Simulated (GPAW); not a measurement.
Records of electronic-structure calculations.

```xyz
4
Lattice="4.310 0.000 0.000 -2.155 3.733 0.000 0.000 0.000 7.090" Properties=species:S:1:pos:R:3 pbc="T T T" subject="How the form of the self-energy moves the gap of CuI (P6_3mc)" method="DFT, LDA, plane waves, PAW (and 3 further levels or steps)" program="GPAW 26.7.0" settings_of_one_run="cutoff 600 eV, GPAW PAW setups 1.2.1 data release, 3×3×2 k-mesh, nbands 195" cost="6 runs, 2 min in all on 4 MPI ranks of Arm Neoverse V2, shared host (the runs of this entry)" notes="The cell and positions come from the Crystallography Open Database and are kept as given unless a step says otherwise. This is not the form that CuI usually takes at ambient conditions. Limits: no spin polarisation; no spin-orbit coupling. Bands and cutoff are finite, so the gap is not at the basis limit. The miss can reach some tenths of an eV and take either sign; the mesh is an error of its own. The 3×3×2 mesh is coarse for this cell, which bears on the long-range parts of exchange and screening." g0w0_godby_needs_plasmon_pole="2.640 eV" one_shot_hse06="3.011 eV" g0w0_extrapolated_in_the_cutoff="1.790 eV" one_shot_pbe0="3.833 eV" g0w0_full_frequency_hilbert_transform="2.588 eV" known_limits="not at the basis limit; no spin polarisation; d shell near the gap, gap tends to lie low; no spin-orbit coupling; coarse k mesh"
Cu    0.000    2.488    0.000
Cu    2.155    1.244    3.545
I     0.000    2.488    2.730
I     2.155    1.244    6.275
```

[Paths, hosts, dates, memory and timing lines, banners, echoed tables and standing remarks are left out of the program output.]

[Logs are printed without paths, hosts, clocks, repeated set-up lines and the standing remarks that a program may print on its own settings, such as how far it seeks lower states.]

[Runs of the session that timed out or met a known fault of the program may be left out.]

[Hosts, paths, dates, database ids (printed as entryN), source tags and the programs' standing remarks are cut or masked in the printed files.]
